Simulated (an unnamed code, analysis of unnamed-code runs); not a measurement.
# V_K under the (111) surface of K2S: energy against depth

Question: does neutral V_K prefer the (111) surface of K2S or the inside, and by how much? The same defect is put at one site in each of several layers from the top towards the middle of one slab. Model: a cell of 36 host atoms with 1 K taken out.

Main program and level: unnamed code; plane-wave PAW DFT, PBEsol; a slab with vacuum, neutral defects.

In doubt: warnings of the run leave room for a lower electronic state (step 4), so energies may not be the lowest and differences between runs may mislead.

**1. The starting structure**

The cell holds 35 atoms: 23 K and 12 S. Cell: a = 10.485 Å, b = 10.485 Å, c = 24.000 Å, α = 90.0°, β = 90.0°, γ = 60.0°. It derives from K2S (space group Fm-3m), repeated 2×2×1. Vacuum lies along c. Nearest the centre at fractional (0.333, 0.333, 0.717): S15 at 3.18 Å, S24 at 3.19 Å, S33 at 3.19 Å, K13 at 3.66 Å, K4 at 3.66 Å, K22 at 3.66 Å, K10 at 5.15 Å, K19 at 5.15 Å.

Structure file:

```xyz
35
Lattice="10.4848 0.0000 0.0000 5.2424 9.0801 0.0000 0.0000 0.0000 24.0000" Properties=species:S:1:pos:R:3
K     2.6200    1.5141    8.8479
K    -0.0034    0.0011   13.0432
K     5.2403    3.0285   10.9617
K     2.6174    1.5130   15.1543
K    -0.0023    0.0038    6.7917
S    -0.0025    0.0014   16.2186
S     5.2407    3.0290    7.7872
S     2.6193    1.5143   12.0029
K     5.2403    6.0558    8.8504
K     2.6187    4.5396   13.0443
K     7.8621    7.5682   17.2117
K     7.8621    7.5682   10.9643
K     5.2403    6.0533   15.1563
K     2.6200    4.5429    6.7887
S     2.6177    4.5398   16.2191
S     7.8615    7.5686    7.7882
S     5.2406    6.0546   12.0045
K     7.8617    1.5177    8.8495
K     5.2423    0.0023   13.0429
K    10.4821    3.0286   17.2179
K    10.4839    3.0265   10.9611
K     7.8624    1.5169   15.1573
K     5.2434    0.0014    6.7922
S     5.2408    0.0020   16.2176
S    10.4836    3.0293    7.7860
S     7.8617    1.5146   12.0024
K    10.4829    6.0543    8.8511
K     7.8615    4.5396   13.0434
K    13.1040    7.5680   17.2127
K    13.1044    7.5673   10.9624
K    10.4815    6.0538   15.1548
K     7.8618    4.5454    6.7895
S     7.8607    4.5410   16.2194
S    13.1044    7.5691    7.7881
S    10.4824    6.0537   12.0034
```

The cell's shortest repeat is 10.5 Å.

**2. The clean slab**

The slab is cut stoichiometric, symmetric and without a dipole, at the in-plane lattice of the database's bulk structure, and all its atoms relax. Miller indices refer to pymatgen's conventional standard cell, whose axes can be ordered otherwise than in the space-group symbol.

File slab/input.yaml:

```yaml
crystal:
  lattice:
    - [5.242404, 0.0, 0.0]
    - [2.621202, 4.540055, 0.0]
    - [0.0, 0.0, 24.0]
  atoms:
    - { symbol: K, position: [0.3333333, 0.3333333, 0.3662373] }
    - { symbol: K, position: [0.0, 0.0, 0.5445876] }
    - { symbol: K, position: [0.6666667, 0.6666667, 0.7229378] }
    - { symbol: K, position: [0.6666667, 0.6666667, 0.4554124] }
    - { symbol: K, position: [0.3333333, 0.3333333, 0.6337627] }
    - { symbol: K, position: [0.0, 0.0, 0.2770622] }
    - { symbol: S, position: [0.0, 0.0, 0.6783502] }
    - { symbol: S, position: [0.6666667, 0.6666667, 0.3216498] }
    - { symbol: S, position: [0.3333333, 0.3333333, 0.5] }
basis:
  ecutwfc: 420
  xc_grid: 2
hamiltonian:
  xc: pbesol
  pseudopotentials: { kind: paw, paw: { folder: soft_1 }, xc_functional: pbe }
kpoints:
  mp_grid: { grid: [2, 2, 1] }
scf:
  occupations: { method: fermi_dirac, width: 0.01 }
  max_iter: 100
relax:
  f_tol: 0.01
  max_steps: 100
  random_displacement: { amplitude: 0.03, seed: 5238 }
output:
  forces: true
  eigenvalues: true
```

The run is started by

```console
$ dft run input.yaml --threads 32 --pin off --max-ram 84787MiB --backend cuda --events-out ev --progress --plain --runs-dir out --max-vram 78GiB
```

Numbers of over 12 decimals in the logs are rounded to 6 here.

What it wrote:

```text
[...]
Engine: dft, aarch64-unknown-linux-gnu
[...]
Pseudopotential: K, paw, valence charge 9, recommended cutoff 420 eV (normal), soft_1/K.paw
Pseudopotential: S, paw, valence charge 6, recommended cutoff 420 eV (normal), soft_1/S.paw
Functional definition: PBEsol
[...]
Crystal: 9 atoms, lattice volume = 571.219 Å³
Basis set: ecut = 420 eV, 11151 PW (Γ), exchange–correlation on 72×72×324 points (8 copies of the dense FFT grid, shifted against one another)
Bands: 45, of which v1, the nominal top of the filled ones, is band 36 counted from 1 (35 counted from 0)
[...]
k-points: 4
[...]
Functional: x = pbesol(κ = 0.804, μ = 0.123457), c = pbesol(β = 0.046)
SCF iter   1: F=—  HF=-11765.195600 eV  |F-HF|=—  |Δ(HF+E_count)|=         —  Δρ=2.76e-2  dr2=1.57e1  ethr=3.10e-3  ⟨swp⟩=11.2  Hψ=919  notcnv=0
[...]
SCF iter   5: F=-11759.840096 eV  HF=-11759.840096 eV  |F-HF|=1.38e-8  |Δ(HF+E_count)|=   7.50e-8  Δρ=1.44e-6  dr2=1.56e-8  ethr=1.39e-10  ⟨swp⟩=12.2  Hψ=837  notcnv=0
SCF 5 converged in 5 iterations: F = -11759.840096 eV  dr2 = 1.56e-8
relax step   5: F+E_penalty+E_count = -11759.84009604 eV  Δ(F+E_penalty+E_count) = -9.298e-5 eV  max|allowed force component| = 1.834e-3 eV/Å  Δτ_max = 0.0113 Å  (5 SCF iters, accepted)
SCF converged after 5 iterations
Free energy (F): -11759.840096 eV
[...]
Fermi energy:    0.939663 eV
--- Per-component energies (eV) ---
[...]
--- Forces (eV/Å), atoms counted from 1 ---
[...]
--- Band table (eV) ---
[...]
--- Relaxed structure (5 steps of the walk, 5 accepted, 0 SCFs on fresh bases) ---
[...]
```

Elapsed: 2.1 s, on 1 × NVIDIA GB200 with 32 threads of Arm Neoverse V2, shared host; peak memory 1.1 GiB.

Relaxation path:

```tsv
step	energy less that of the first step (eV)	largest force component (eV/Å)
1	0.0000	0.1316
2	-0.0184	0.0441
3	-0.0236	0.0084
4	-0.0236	0.0084
5	-0.0237	0.0018
```

The atoms that moved most (Å, from the sites as typed, ahead of the random displacement, the mean shift of all atoms taken out):

```tsv
atom	dx	dy	dz	length
K3	0.002	0.000	-0.163	0.163
K6	-0.002	0.000	0.163	0.163
S8	-0.002	0.000	0.081	0.081
S7	0.002	0.000	-0.081	0.081
K5	0.002	0.000	-0.065	0.065
K1	-0.002	0.000	0.065	0.065
K4	0.000	0.000	0.036	0.036
K2	0.000	0.000	-0.036	0.036
```

With the common shift taken out, atoms move by up to 0.16 Å from the bulk-cut sites, and by up to 0.16 Å along the normal.

On a dense mesh the slab's energy differs by 15 meV an atom, so the supercells take one more k-point along each vector.

**3. Does the supercell reconstruct?**

The clean supercell is relaxed from displaced atoms, since a reconstruction that only the larger cell allows would otherwise be counted to the defect.

File pristine.relax/input.yaml:

```yaml
crystal:
  lattice:
    - [10.484808, 0.0, 0.0]
    - [5.242404, 9.08011, 0.0]
    - [0.0, 0.0, 24.0]
  atoms:
    - { symbol: K, position: [0.16623859, 0.16681051, 0.36907385] }
    - { symbol: K, position: [-0.00022284, 0.00013426, 0.54322019] }
    - { symbol: K, position: [0.33318325, 0.33354722, 0.71627228] }
    - { symbol: K, position: [0.33301972, 0.33348493, 0.45703963] }
[... 26 atom lines left out ...]
    - { symbol: K, position: [0.83301972, 0.83348493, 0.45703963] }
    - { symbol: K, position: [0.66653798, 0.66685959, 0.63116104] }
    - { symbol: K, position: [0.49959454, 0.50011889, 0.28395677] }
    - { symbol: S, position: [0.49992924, 0.50021257, 0.67510221] }
    - { symbol: S, position: [0.83283054, 0.8334902, 0.32513534] }
    - { symbol: S, position: [0.66640324, 0.66680054, 0.50010608] }
basis:
  ecutwfc: 420
  xc_grid: 2
hamiltonian:
  xc: pbesol
  pseudopotentials: { kind: paw, paw: { folder: soft_1 }, xc_functional: pbe }
kpoints:
  mp_grid: { grid: [2, 2, 1] }
scf:
  occupations: { method: fermi_dirac, width: 0.01 }
  max_iter: 80
output:
  forces: true
relax:
  f_tol: 0.015
  max_steps: 80
  random_displacement: { amplitude: 0.05, seed: 5247 }
```

What it wrote:

```text
[...]
Crystal: 36 atoms, lattice volume = 2284.877 Å³
Basis set: ecut = 420 eV, 44739 PW (Γ), exchange–correlation on 144×144×324 points (8 copies of the dense FFT grid, shifted against one another)
Bands: 180, of which v1, the nominal top of the filled ones, is band 144 counted from 1 (143 counted from 0)
[...]
k-points: 4
[...]
relax step   1: F+E_penalty+E_count = -47039.82455508 eV  Δ(F+E_penalty+E_count) = +0.000e0 eV  max|allowed force component| = 1.699e-1 eV/Å  Δτ_max = 0.0000 Å  (9 SCF iters, dr2 threshold 5.63e-6 eV, [...]
[...]
SCF iter   2: F=—  HF=-47039.902694 eV  |F-HF|=—  |Δ(HF+E_count)|=   2.21e-2  Δρ=3.96e-4  dr2=4.73e-3  ethr=2.97e-5  ⟨swp⟩=3.2  Hψ=775  notcnv=0  defer=126
[...]
SCF iter   6: F=-47039.903407 eV  HF=-47039.903407 eV  |F-HF|=3.56e-7  |Δ(HF+E_count)|=   4.06e-6  Δρ=5.16e-6  dr2=1.11e-6  ethr=6.26e-10  ⟨swp⟩=5.0  Hψ=2099  notcnv=0
[...]
SCF 3 converged in 7 iterations: F = -47039.916655 eV  dr2 = 1.11e-8
[...]
relax step   3: F+E_penalty+E_count = -47039.91665490 eV  Δ(F+E_penalty+E_count) = -1.325e-2 eV  max|allowed force component| = 4.769e-3 eV/Å  Δτ_max = 0.0342 Å  (7 SCF iters, accepted)
SCF converged after 7 iterations
[...]
--- Relaxed structure (3 steps of the walk, 3 accepted, 0 SCFs on fresh bases) ---
[...]
```

Wall time 2.6 s (1 × NVIDIA GB200 with 32 threads); peak memory 1.2 GiB; 11 s of CPU time.

Atoms end at most 0.03 Å from the small cell's positions, so the small cell's structure is at least a local minimum.

**4. The defect, layer by layer**

Each layer's defect is relaxed from random displacements. Layer 1 is shown in full.

File layer1_M1.relax/input.yaml:

```yaml
crystal:
  lattice:
    - [10.484808, 0.0, 0.0]
    - [5.242404, 9.08011, 0.0]
    - [0.0, 0.0, 24.0]
  atoms:
    - { symbol: K, position: [0.16650986, 0.1667526, 0.36866343] }
    - { symbol: K, position: [-0.00038525, 0.00011969, 0.54346736] }
    - { symbol: K, position: [0.33303225, 0.33353303, 0.45673941] }
    - { symbol: K, position: [0.16632379, 0.16663153, 0.63143041] }
    - { symbol: K, position: [-0.00042828, 0.00041834, 0.28298774] }
    - { symbol: S, position: [-0.00031667, 0.0001541, 0.67577454] }
    - { symbol: S, position: [0.33304035, 0.33358638, 0.32446497] }
    - { symbol: S, position: [0.16643375, 0.16677602, 0.50011906] }
    - { symbol: K, position: [0.16633847, 0.66692784, 0.36876804] }
    - { symbol: K, position: [-0.00021197, 0.49995061, 0.54351425] }
    - { symbol: K, position: [0.33311375, 0.83348993, 0.71715292] }
    - { symbol: K, position: [0.3331099, 0.83348954, 0.45684461] }
    - { symbol: K, position: [0.16647097, 0.66664965, 0.63151168] }
    - { symbol: K, position: [-0.000265, 0.50030939, 0.28286421] }
    - { symbol: S, position: [-0.00031701, 0.49997209, 0.67579768] }
    - { symbol: S, position: [0.33302782, 0.83354137, 0.32450654] }
    - { symbol: S, position: [0.16643174, 0.66679286, 0.50018958] }
    - { symbol: K, position: [0.6662462, 0.1671429, 0.36872829] }
    - { symbol: K, position: [0.49986786, 0.00025055, 0.54345338] }
    - { symbol: K, position: [0.83297339, 0.33353759, 0.7174117] }
    - { symbol: K, position: [0.83326075, 0.33331038, 0.45671208] }
    - { symbol: K, position: [0.66636198, 0.16705456, 0.63155376] }
    - { symbol: K, position: [0.50001292, 0.0001578, 0.28300698] }
    - { symbol: S, position: [0.49974116, 0.00022025, 0.67573241] }
    - { symbol: S, position: [0.8330721, 0.33361681, 0.32441513] }
    - { symbol: S, position: [0.66641402, 0.16680371, 0.50010145] }
    - { symbol: K, position: [0.66643807, 0.66676122, 0.36879499] }
    - { symbol: K, position: [0.49982649, 0.49994918, 0.54347372] }
    - { symbol: K, position: [0.83306954, 0.83347361, 0.71719551] }
    - { symbol: K, position: [0.83315267, 0.83339383, 0.45676697] }
    - { symbol: K, position: [0.66633315, 0.66670779, 0.63144959] }
    - { symbol: K, position: [0.49952886, 0.50059243, 0.28289591] }
    - { symbol: S, position: [0.49966938, 0.50010229, 0.67581002] }
    - { symbol: S, position: [0.83304647, 0.83359111, 0.32450275] }
    - { symbol: S, position: [0.66642481, 0.66669477, 0.50014031] }
basis:
  ecutwfc: 420
  xc_grid: 2
hamiltonian:
  xc: pbesol
  pseudopotentials: { kind: paw, paw: { folder: soft_1 }, xc_functional: pbe }
kpoints:
  mp_grid: { grid: [2, 2, 1] }
magnetization:
  spin_polarized: true
  initial_magnetization: 1
  spin_locking: { lock_magnetization: hard }
scf:
  occupations: { method: fermi_dirac, width: 0.01 }
  max_iter: 80
output:
  forces: true
relax:
  f_tol: 0.03
  max_steps: 90
  random_displacement: { amplitude: 0.05, seed: 5239 }
```

What it wrote:

```text
[...]
Crystal: 35 atoms, lattice volume = 2284.877 Å³
Basis set: ecut = 420 eV, 44739 PW (Γ), exchange–correlation on 144×144×324 points (8 copies of the dense FFT grid, shifted against one another)
Bands: 175, of which v1, the nominal top of the filled ones, is band 140 counted from 1 (139 counted from 0)
[...]
k-points: 4
[...]
SCF iter  22: F=-45520.924640 eV  HF=-45520.924640 eV  |F-HF|=2.88e-7  |Δ(HF+E_count)|=   2.57e-8  Δρ=1.42e-6 (↑3.57e-7 ↓1.42e-6)  dr2=3.30e-7  dr2_m=1.26e-8  M=1.000 μB ∫|m|=1.076 μB  ethr=5.06e-10   [...]
SCF 1 converged in 22 iterations: F = -45520.924640 eV  dr2 = 3.30e-7
[...]
relax step   1: F+E_penalty+E_count = -45520.92463986 eV  Δ(F+E_penalty+E_count) = +0.000e0 eV  max|allowed force component| = 5.080e-1 eV/Å  Δτ_max = 0.0000 Å  (22 SCF iters, dr2 threshold 2.25e-5 eV [...]
[...]
SCF 4 converged in 38 iterations: F = -45521.285405 eV  dr2 = 8.43e-9
[...]
SCF 5 converged in 4 iterations: F = -45521.285405 eV  dr2 = 1.74e-9
relax step   5: F+E_penalty+E_count = -45521.28540526 eV  Δ(F+E_penalty+E_count) = -4.868e-9 eV  max|allowed force component| = 1.248e-2 eV/Å  Δτ_max = 0.0000 Å  (4 SCF iters, accepted)
[...]
SCF converged after 4 iterations
[...]
--- Relaxed structure (5 steps of the walk, 5 accepted, 0 SCFs on fresh bases) ---
[...]
```

The job ended after 16 s (1 × NVIDIA GB200 with 32 threads; peak memory 1.6 GiB; 75 s of CPU time).

Step by step:

```tsv
step	energy less that of the first step (eV)	largest force component (eV/Å)
1	0.0000	0.5080
2	-0.2794	0.1571
3	-0.3439	0.1397
4	-0.3608	0.0125
5	-0.3608	0.0125
```

The atoms that moved most (Å, from the sites as typed, ahead of the random displacement, the mean shift of all atoms taken out):

```tsv
atom	dx	dy	dz	length
K22	-0.189	0.107	0.134	0.255
K4	0.184	0.106	0.137	0.253
K13	0.000	-0.210	0.136	0.251
S15	-0.176	0.104	-0.119	0.237
S24	-0.002	-0.205	-0.117	0.236
S33	0.176	0.103	-0.119	0.236
K31	0.000	0.002	-0.149	0.149
K2	0.001	-0.002	0.148	0.148
```

Final coordinates:

```xyz
35
Lattice="10.4848 0.0000 0.0000 5.2424 9.0801 0.0000 0.0000 0.0000 24.0000" Properties=species:S:1:pos:R:3
K     2.6102    1.5100    8.8680
K    -0.0099   -0.0035   13.1957
K     5.2329    3.0250   10.9870
K     2.7933    1.6164   15.2957
K    -0.0087   -0.0014    6.7699
S    -0.0095   -0.0025   16.3075
S     5.2339    3.0248    7.8156
S     2.6162    1.5146   12.0470
K     5.2338    6.0551    8.8678
K     2.5878    4.5517   12.9754
K     7.8544    7.5635   17.2416
K     7.8246    7.5821   10.9666
K     5.2325    5.8397   15.2966
K     2.6181    4.5360    6.7978
S     2.4336    4.6406   16.1047
S     7.8435    7.5718    7.7887
S     5.2325    6.0460   12.0470
K     7.8570    1.5107    8.8682
K     5.2322   -0.0296   12.9746
K    10.4729    3.0272   17.2390
K    10.4756    2.9906   10.9673
K     7.6653    1.6203   15.2952
K     5.2342    0.0050    6.7954
S     5.2308   -0.2063   16.1047
S    10.4759    3.0123    7.7897
S     7.8497    1.5147   12.0480
K    10.4755    6.0520    8.8102
K     7.8780    4.5535   12.9756
K    13.0952    7.5655   17.2382
K    13.1260    7.5822   10.9663
K    10.4739    6.0523   15.0098
K     7.8498    4.5348    6.7963
S     8.0290    4.6408   16.1052
S    13.1084    7.5720    7.7892
S    10.4758    6.0515   11.8932
```

The atoms nearest to the centre after the run:

```tsv
atom	distance (Å)
K22	3.401
K13	3.405
S33	3.411
K4	3.412
S24	3.419
S15	3.419
K28	5.224
K10	5.227
K19	5.228
K20	5.237
K11	5.238
K29	5.242
```

All relaxations:

```tsv
layer	depth (Å)	moment (μB)	outcome	structures computed	largest displacement from the input (Å)	time
1	0.00	1	converged	5	0.26	16 s
2	2.06	1	converged	5	0.34	20 s
3	4.17	1	converged	4	0.36	19 s
```

The relaxation ends 10 meV an atom lower than the displaced start, with a largest force component of 0.012 eV/Å.

**5. Energies and states**

Single points on the relaxed structures give the energies, all at one sampling, and show where the defect's states lie.

File layer1_M1.point.pbesol/input.yaml:

```yaml
crystal:
  lattice:
    - [10.484808, 0.0, 0.0]
    - [5.242404, 9.08011, 0.0]
    - [0.0, 0.0, 24.0]
  atoms:
    - { symbol: K, position: [0.16579951, 0.16629828, 0.36950038] }
    - { symbol: K, position: [-0.00074794, -0.00038963, 0.54981692] }
[... 1 atom line left out ...]
    - { symbol: K, position: [0.17740135, 0.17801819, 0.63732158] }
[... 8 atom lines left out ...]
    - { symbol: K, position: [0.177485, 0.64312668, 0.63735817] }
[... 1 atom line left out ...]
    - { symbol: S, position: [-0.02343339, 0.51107485, 0.67102978] }
[... 6 atom lines left out ...]
    - { symbol: K, position: [0.64186361, 0.178447, 0.63729994] }
[... 1 atom line left out ...]
    - { symbol: S, position: [0.51024749, -0.02272017, 0.67102548] }
[... 8 atom lines left out ...]
    - { symbol: S, position: [0.51021973, 0.5111024, 0.671045] }
[... 1 atom line left out ...]
    - { symbol: S, position: [0.6659122, 0.66646065, 0.49554634] }
basis:
  ecutwfc: 420
  xc_grid: 2
hamiltonian:
  xc: pbesol
  pseudopotentials: { kind: paw, paw: { folder: soft_1 }, xc_functional: pbe }
kpoints:
  mp_grid: { grid: [2, 2, 1] }
magnetization:
  spin_polarized: true
  initial_magnetization: 1
  spin_locking: { lock_magnetization: hard }
scf:
  occupations: { method: fermi_dirac, width: 0.01 }
  max_iter: 100
output:
  forces: true
  eigenvalues: true
  eigenstates: { localisation: true }
  populations: true
checkpoint:
  write: "../layer1_M1.point.pbesol.run"
  compress: false
  write_wavefunctions: false
  write_every: 100000
```

What it wrote:

```text
[...]
Crystal: 35 atoms, lattice volume = 2284.877 Å³
Basis set: ecut = 420 eV, 44739 PW (Γ), exchange–correlation on 144×144×324 points (8 copies of the dense FFT grid, shifted against one another)
Bands: 175, of which v1, the nominal top of the filled ones, is band 140 counted from 1 (139 counted from 0)
[...]
k-points: 4
[...]
spin=Collinear: Resta preconditioning applied to the charge; magnetization (m = ρ↑ − ρ↓) channel mixes plain (no charge-response kernel on spin).
[...]
SCF iter   5: F=—  HF=-45521.393001 eV  |F-HF|=—  |Δ(HF+E_count)|=   4.63e-1  Δρ=3.89e-3 (↑2.62e-3 ↓3.89e-3)  dr2=2.95e0  dr2_m=3.19e-2  M=1.000 μB ∫|m|=1.068 μB  β_m=0.36  ethr=1.32e-3  ⟨swp⟩=3.0  Hψ [...]
SCF iter   6: F=—  HF=-45521.337766 eV  |F-HF|=—  |Δ(HF+E_count)|=   5.52e-2  Δρ=3.92e-3 (↑1.58e-3 ↓3.92e-3)  dr2=1.51e0  dr2_m=7.59e-2  M=1.000 μB ∫|m|=1.110 μB  β_m=0.34  ethr=1.06e-3  ⟨swp⟩=2.2  Hψ [...]
[...]
SCF 1 converged in 28 iterations: F = -45521.285405 eV  dr2 = 1.16e-9
[...]
SCF converged after 28 iterations
[...]
--- Löwdin populations: 35 sites ---
[...]
spilling = 0.006887 (of n_electrons = 279.000000)
[...]
```

The job ended after 4.9 s (1 × NVIDIA GB200 with 32 threads; peak memory 2.2 GiB).

From eigenstates.tsv, first k-point; energies on the run's zero. The participation number counts the atoms that a state is spread over, of 35; bands count from 0.

```tsv
spin	band	energy (eV)	occupation	participation	largest share on	share
down	132	-0.446	1.00	6.7	S34	0.26
down	133	-0.446	1.00	6.7	S25	0.26
down	134	-0.439	1.00	6.9	S25	0.20
down	135	-0.408	0.99	6.9	S34	0.27
down	136	-0.408	0.99	6.9	S25	0.32
down	137	-0.374	0.88	3.2	S6	0.54
down	138	-0.340	0.18	3.3	S33	0.50
down	139	-0.340	0.18	3.2	S15	0.47
down	140	1.857	0.00	16.0	K23	0.11
down	141	2.271	0.00	13.4	K11	0.14
down	142	2.728	0.00	17.4	K11	0.10
up	134	-0.448	1.00	6.6	S16	0.25
up	135	-0.448	1.00	6.6	S25	0.27
up	136	-0.446	1.00	5.3	S16	0.25
up	137	-0.424	1.00	4.4	S34	0.38
up	138	-0.424	1.00	4.4	S25	0.43
up	139	-0.421	1.00	6.2	S7	0.29
up	140	1.855	0.00	16.3	K23	0.11
up	141	2.262	0.00	13.5	K11	0.14
up	142	2.725	0.00	17.5	K11	0.10
up	143	3.151	0.00	24.1	K12	0.06
up	144	3.151	0.00	24.8	K1	0.06
```

The largest moments in the atoms' spheres: S24 0.21, S15 0.21, S33 0.21, S6 0.06, S26 0.02, S8 0.02 μB.

Against the clean slab and K (bcc):

```tsv
layer	depth (Å)	total moment (μB)	formation energy (eV)	against the deepest layer (eV)
1	0.00	1	2.61	-0.13
2	2.06	1	2.70	-0.04
3	4.17	1	2.74	0.00
```

**6. Results**

| Quantity | Value |
| --- | --- |
| highest less deepest of the layers obtained (PBEsol) | -0.13 eV |
| layer of the lowest energy (PBEsol) | 1 |

**Reading.** Under PBEsol V_K is 0.13 eV lower in layer 1 than in layer 3, 4.2 Å down, so it segregates to the surface. At 600 K the Boltzmann factor between the best layer and the deepest is about 12 a site, entropy of vibration left out. The two deepest layers differ by 0.04 eV, so the energy levels off towards the middle. The clean slab's gap at this sampling is 2.16 eV. Not obtained: single point, layer 3, HSE06 at 1 μB (time limit). Limits: neutral states alone; one site a layer, which need not be the same crystallographic site in every layer, at most four layers; one defect on one side of the slab, 10.5 Å from its images and with no dipole correction; the deepest layer of so thin a slab is not yet bulk, and the thickness was not varied; the in-plane lattice is the database's, not relaxed here; no adsorbates, no temperature.

[Logs are printed without paths, hosts, clocks, repeated set-up lines and the standing remarks that a program may print on its own settings, such as how far it seeks lower states.]

[Hosts, paths, dates, database ids (printed as entryN), source tags and the programs' standing remarks are cut or masked in the printed files.]

[Maps of the electrostatic potential energy from the unnamed code leave out the sawtooth potential of an applied field or a dipole correction, so their vacuum need not be flat.]
